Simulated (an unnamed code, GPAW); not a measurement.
# Energy-loss spectra of Ca3SnS (model structure) at finite momentum

Wanted: the plasmon energy of Ca3SnS (model structure) and how it moves with q. The structure is a model built here, which may or may not match a known phase. It was built so: All O replaced by S and Pb replaced by Sn in the Pm-3m structure of Ca3PbO. The cell is first relaxed with the unnamed code.

Calculated with GPAW 26.7.0; DFT, revPBE, plane-wave PAW (GPAW data sets), scalar-relativistic, RPA, finite momentum transfer.

## 1. The structure

It takes space group Pm-3m (No. 221, cubic). Conventional cell: a = 5.036 Å, b = 5.036 Å, c = 5.036 Å, α = 90.00°, β = 90.00°, γ = 90.00°. Nearest to Sn lie 12 Ca at 3.56 Å. Ca has 2 S at 2.52 Å nearest. Nearest to S lie 6 Ca at 2.52 Å. All O replaced by S and Pb replaced by Sn in the Pm-3m structure of Ca3PbO. Farther neighbours and most contacts between anions are not listed.

## 2. Relaxation

The structure was built or cut out here, so it is relaxed before any spectrum is computed.

This step: DFT, revPBE, plane-wave PAW, default files, scalar-relativistic, relaxation (unnamed code).

Contents of input.yaml:

```yaml
crystal:
  lattice:
    - [5.03564, 0.0, 0.0]
    - [0.0, 5.03564, 0.0]
    - [0.0, 0.0, 5.03564]
  atoms:
    - { symbol: Sn, position: [0.0, 0.0, 0.0] }
    - { symbol: Ca, position: [0.5, 0.5, 0.0] }
    - { symbol: Ca, position: [0.5, 0.0, 0.5] }
    - { symbol: Ca, position: [0.0, 0.5, 0.5] }
    - { symbol: S, position: [0.5, 0.5, 0.5] }
kpoints:
  mp_grid: { grid: [5, 5, 5] }
scf:
  occupations: { method: fermi_dirac, width: 0.05 }
hamiltonian:
  xc: revpbe
output:
  forces: true
  stress: true
relax:
  f_tol: 0.02
  max_steps: 50
  cell: {}
```

Launch:

```sh
dft run input.yaml --threads 1 --pin off --max-ram 4096MiB --backend cpu --events-out ev --progress --plain --runs-dir out
```

Numbers of over 12 decimals in the logs are rounded to 6 here.

Output:

```text
Engine: dft, aarch64-unknown-linux-gnu
Pseudopotentials: kind: paw
Pseudopotential: Sn, paw, valence charge 14, recommended cutoff 420 eV (normal), Sn.paw
Pseudopotential: Ca, paw, valence charge 10, recommended cutoff 420 eV (normal), Ca.paw
Pseudopotential: S, paw, valence charge 6, recommended cutoff 420 eV (normal), S.paw
Functional definition: revPBE
  parameter kappa = 1.245
[...]
cell:  # Å, volume = 153.8272 Å³
    - [5.358103, 0, 0]
    - [0, 5.358103, 0]
    - [0, 0, 5.358103]
  atoms:
    - { symbol: Sn, position: [0, 0, 0] }
    - { symbol: Ca, position: [0.500000, 0.500000, 0] }
    - { symbol: Ca, position: [0.500000, 0, 0.500000] }
    - { symbol: Ca, position: [0, 0.500000, 0.500000] }
    - { symbol: S, position: [0.500000, 0.500000, 0.500000] }
[key lines of the parts left out:]
SCF converged after 6 iterations
Free energy (F): -12400.249742 eV
Fermi energy:    7.382749 eV
P = ⅓ Tr σ = 0.0315 GPa (0.315 kbar)
```

Elapsed: 11 s, on 1 thread of Arm Neoverse V2, shared host; peak memory 0.39 GiB.

Relaxation path:

| step | energy less that of the first step (eV) | largest force component (eV/Å) | pressure (GPa) | volume (Å³) |
| --- | --- | --- | --- | --- |
| 1 | 0.0000 | 0.0000 | 10.04 | 127.69 |
| 2 | -0.6645 | 0.0000 | 1.77 | 147.29 |
| 3 | -0.6975 | 0.0000 | 0.40 | 152.29 |
| 4 | -0.6994 | 0.0000 | 0.03 | 153.83 |
| 5* | -0.7014 | 0.0000 | 0.03 | 153.83 |

Relaxation steps marked * repeat the geometry before them on a plane-wave basis chosen anew for their cell, so energy and pressure can jump there.

The run keeps the 48 symmetry operations that it works with, so distortions that break them were not tested.

| conventional cell, symmetrised | before | after | change |
| --- | --- | --- | --- |
| a (Å) | 5.036 | 5.358 | +6.4 % |
| b (Å) | 5.036 | 5.358 | +6.4 % |
| c (Å) | 5.036 | 5.358 | +6.4 % |
| volume (Å³/atom) | 25.54 | 30.77 | +20.5 % |

Final coordinates:

```
Sn Ca S
1.0
     5.35810    0.00000    0.00000
     0.00000    5.35810    0.00000
     0.00000    0.00000    5.35810
Sn Ca S
1 3 1
Direct
  0.00000 0.00000 0.00000
  0.50000 0.50000 0.00000
  0.50000 0.00000 0.50000
  0.00000 0.50000 0.50000
  0.50000 0.50000 0.50000
```

The relaxation ends with a pressure of 0.03 GPa.

## 3. Ground state

The self-consistent density comes first; it also tells whether there is a gap, which decides the occupations and the need for a Drude term.

This step: DFT, revPBE, plane-wave PAW (GPAW data sets), scalar-relativistic, ground state (GPAW 26.7.0).

Contents of gs.py:

```python
from ase import Atoms
from ase.dft.bandgap import bandgap
from gpaw import GPAW, PW, FermiDirac

atoms = Atoms(['Sn', 'Ca', 'Ca', 'Ca', 'S'],
              cell=[[5.35810286, 0.00000000, 0.00000000],
                    [0.00000000, 5.35810286, 0.00000000],
                    [0.00000000, 0.00000000, 5.35810286]],
              scaled_positions=[[0.00000000, 1.00000000, 1.00000000],
                                [0.50000000, 0.50000000, 0.00000000],
                                [0.50000000, 0.00000000, 0.50000000],
                                [1.00000000, 0.50000000, 0.50000000],
                                [0.50000000, 0.50000000, 0.50000000]],
              pbc=[True, True, True])
atoms.calc = GPAW(mode=PW(500), xc='revPBE', kpts={'size': (4, 4, 4), 'gamma': True},
                  occupations=FermiDirac(0.05), maxiter=150, txt='gs.txt')
print('energy (eV)', atoms.get_potential_energy())
print('Fermi level (eV)', atoms.calc.get_fermi_level())
print('valence electrons', atoms.calc.get_number_of_electrons())
print('gap (eV)', bandgap(atoms.calc, output=None)[0])
print('direct gap (eV)', bandgap(atoms.calc, direct=True, output=None)[0])
atoms.calc.write('gs.gpw')
```

Launch:

```sh
OMP_NUM_THREADS=1 python gs.py
```

Output:

```text
__  _  _
 | _ |_)|_||  |
 |__||  | ||/\| - 26.7.0

Versions:
  Python: 3.12.14
  ASE:    3.29.0
  Numpy:  2.5.5
  Scipy:  1.18.1
  Libxc:  7.0.0

Input parameters:
  mode=PW(ecut=500.0),
  kpts=MonkhorstPack(size=(4, 4, 4), gamma=True),
  maxiter=150,
  occupations=Occupations(name='fermi-dirac', width=0.05, fixmagmom=False),
  xc=XC(name='revPBE')

Diagonalizing LCAO Hamiltonian
Converting LCAO to pw mode
[...]
|         17 |        -9.152 |     2.000 |
|         18 |        -1.558 |     2.000 |
[...]
|         26 |         5.362 |     0.688 |
|         27 |         5.959 |     0.000 |

Gap: 0.092 eV
Transition (v -> c):
  (s=0, k=0, n=24, [0.00, 0.00, 0.00]) -> (s=0, k=0, n=25, [0.00, 0.00, 0.00])
No difference between direct/indirect transitions

--- standard output ---
energy (eV) -18.551542
Fermi level (eV) 5.329516
valence electrons 50.0
gap (eV) 0.092470
direct gap (eV) 0.092470
[key lines of the parts left out:]
Converged in 12 steps
Free energy:     -18.553839
dipole moment: (-35.734320, -35.734320, -35.734320)  # |e|*Ang
```

This step gave:

```
energy       : -18.55 eV
Fermi energy : 5.330 eV
electrons    : 50
```

The gap, 0.09 eV, is so small that the occupations stay smeared.

## 4. Bands for the response

At the fixed density, many empty bands are solved on the mesh of the response, since the spectrum sums over them.

This step: DFT, revPBE, plane-wave PAW (GPAW data sets), scalar-relativistic, bands at fixed density (GPAW 26.7.0).

Contents of nscf.py:

```python
from ase.dft.bandgap import bandgap
from gpaw import GPAW, FermiDirac

calc = GPAW('gs.gpw').fixed_density(kpts={'size': (6, 6, 6), 'gamma': True}, nbands=81, convergence={'bands': 75},
                                    occupations=FermiDirac(0.05), txt='nscf.txt')
print('gap (eV)', bandgap(calc, output=None)[0])
print('direct gap (eV)', bandgap(calc, direct=True, output=None)[0])
print('top band over the Fermi level (eV)', min(calc.get_eigenvalues(kpt=k)[74] for k in range(len(calc.get_ibz_k_points()))) - calc.get_fermi_level())
calc.write('full.gpw', mode='all')
```

Launch:

```sh
OMP_NUM_THREADS=1 python nscf.py
```

Output:

```text
Diagonalizing LCAO Hamiltonian
Converting LCAO to pw mode
convergence criteria:
- Maximum integral of absolute [eigenst]ate change: 4e-08 eV^2 / valence electron
maximum number of iterations: 150

SCF iterations
|iter     |      energy | eigst |  dens |
|iter:   1||             | +3.50 |       |
|iter:   2||             | +2.27 |       |
|iter:   3||             | +1.30 |       |
[...]
|iter:  18||             | -7.06 |       |
|iter:  19||             | -7.36 |       |
|iter:  20||             | -7.75c|       |
SCF steps: 20
  __  _  _
 | _ |_)|_||  |
 |__||  | ||/\| - 26.7.0

Versions:
  Python: 3.12.14
  ASE:    3.29.0
  Numpy:  2.5.5
  Scipy:  1.18.1
  Libxc:  7.0.0

Input parameters:
  mode=PW(ecut=500.0),
  convergence={'bands': 75},
  gpts=array([28, 28, 28]),
  kpts=MonkhorstPack(size=(6, 6, 6), gamma=True),
  maxiter=150,
  nbands=81,
  occupations=Occupations(name='fermi-dirac', width=0.05, fixmagmom=False),
  parallel={},
  xc=XC(name='revPBE')

--- standard output ---
gap (eV) 0.092470
direct gap (eV) 0.092470
top band over the Fermi level (eV) 17.884481
```

## 5. Loss at finite momentum

At finite momentum transfer the loss function −Im 1/ε shows plasmons and single-particle transitions.

This step: DFT, revPBE, plane-wave PAW (GPAW data sets), scalar-relativistic, RPA, finite momentum transfer (GPAW 26.7.0).

Contents of eels.py:

```python
import numpy as np
from gpaw.response.df import DielectricFunction

df = DielectricFunction('full.gpw', frequencies={'type': 'nonlinear', 'domega0': 0.03, 'omega2': 8},
                        ecut=50,
                        eta=0.2,
                        nbands=75,
                        txt='df.txt')
for i, q_c in enumerate([[0.1666666667, 0.0000000000, 0.0000000000], [0.3333333333, 0.0000000000, 0.0000000000], [0.5000000000, 0.0000000000, 0.0000000000]]):
    df.get_eels_spectrum(xc='RPA', q_c=np.array(q_c), filename=f'eels_{i}.csv')
```

Launch:

```sh
OMP_NUM_THREADS=1 python eels.py
```

Output:

```text
Using integrator: PointIntegrator
NonLinearFrequencyDescriptor(from 0.000 to 62.602 eV, 493 points)
Nonperiodic BCs:  [False False False]
Using integrator: PointIntegrator
NonLinearFrequencyDescriptor(from 0.000 to 62.602 eV, 493 points)
Nonperiodic BCs:  [False False False]
Using integrator: PointIntegrator

Calculating chi0 body with:
    Ground state adapter containing:
    Number of spins: 1
    Number of kpoints: 216
    Number of irreducible kpoints: 20
    Number of completely occupied states: 22
    Number of partially occupied states: 31

    Linear response parametrization:
    q_c: [0.1666666667, 0.0, 0.0]
    Number of frequency points: 493
    Planewave cutoff: 50.0
    Number of bands: 75
    Number of planewaves: 118
    Broadening (eta): 0.2

Integrating chi0 body.

Symmetries of q_c:
    Direct symmetries (Uq -> q): 8
    Indirect symmetries (TUq -> q): 0
In total 8 allowed symmetries.

60 groups of equivalent kpoints. 72.222222% reduction.

Integral kind: spectral function
```

This step gave:

```
centre of weight of the strongest loss peak in the window : 12.04 eV
```

The momentum lies along (1.00, 0.00, 0.00); shown as far as the bands summed reach, 18 eV; sum at mesh points, not converged in k. Table of loss function −Im 1/ε(q,E) by energy loss; read off at these points:

| energy loss (eV) | q = 0.20 Å⁻¹ | q = 0.39 Å⁻¹ | q = 0.59 Å⁻¹ |
| --- | --- | --- | --- |
| 0.00 | 0 | 0 | 0 |
| 0.50 | 0.0130 | 0.00754 | 0.00500 |
| 1.00 | 0.0285 | 0.0228 | 0.0174 |
| 1.50 | 0.0396 | 0.0359 | 0.0318 |
| 2.00 | 0.0652 | 0.0545 | 0.0628 |
| 2.50 | 0.0832 | 0.0726 | 0.0766 |
| 3.00 | 0.101 | 0.0959 | 0.0923 |
| 3.50 | 0.133 | 0.128 | 0.120 |
| 4.00 | 0.169 | 0.147 | 0.137 |
| 4.50 | 0.232 | 0.178 | 0.150 |
| 5.00 | 0.235 | 0.212 | 0.174 |
| 5.50 | 0.298 | 0.290 | 0.269 |
| 6.00 | 0.433 | 0.376 | 0.353 |
| 6.50 | 0.495 | 0.473 | 0.421 |
| 7.00 | 0.554 | 0.470 | 0.422 |
| 7.50 | 0.450 | 0.496 | 0.439 |
| 8.00 | 0.456 | 0.533 | 0.488 |
| 8.50 | 0.497 | 0.533 | 0.547 |
| 9.00 | 0.644 | 0.681 | 0.586 |
| 9.50 | 0.805 | 0.796 | 0.757 |
| 10.00 | 0.943 | 0.780 | 0.777 |
| 10.50 | 0.955 | 0.871 | 0.780 |
| 11.00 | 1.27 | 1.31 | 1.16 |
| 11.50 | 1.68 | 1.57 | 1.22 |
| 12.00 | 2.37 | 1.84 | 1.35 |
| 12.26 | 2.22 | 1.75 | 1.49 |
| 12.50 | 1.80 | 1.54 | 1.34 |
| 13.00 | 1.30 | 1.32 | 1.11 |
| 13.50 | 1.16 | 1.22 | 1.06 |
| 14.00 | 0.995 | 1.05 | 1.07 |
| 14.50 | 0.844 | 0.845 | 0.816 |
| 15.00 | 0.625 | 0.683 | 0.709 |
| 15.50 | 0.508 | 0.533 | 0.694 |
| 16.00 | 0.435 | 0.486 | 0.549 |
| 16.50 | 0.469 | 0.483 | 0.547 |
| 17.00 | 0.453 | 0.509 | 0.531 |
| 17.50 | 0.388 | 0.416 | 0.445 |

The loss function −Im 1/ε(q,E) (q = 0.20 Å⁻¹) has its highest peak at 12.0 eV.

## 6. Summary of results

- centre of weight of the strongest loss peak in the window (loss at finite momentum, q = 0.20 per Å): 12.0 eV

**Reading.** At q = 0.20 Å⁻¹ the loss function has distinct maxima near 6.9 eV and 12.0 eV. Loss at finite momentum: the centre of weight of the main loss peak, taken over the points above half height, moves from 12.0 eV at q = 0.20 Å⁻¹ to 12.4 eV at 0.59 Å⁻¹. Heights and fine structure depend on the k-mesh and the broadening typed. The window ends at 18 eV, and stronger loss can lie above it. 

[Machine, clock and banner lines and Python warnings are left out of the logs.]

[Logs are printed without paths, hosts, clocks, repeated set-up lines and the standing remarks that a program may print on its own settings, such as how far it seeks lower states.]

[Hosts, paths, dates, database ids (printed as entryN), source tags and the programs' standing remarks are cut or masked in the printed files.]
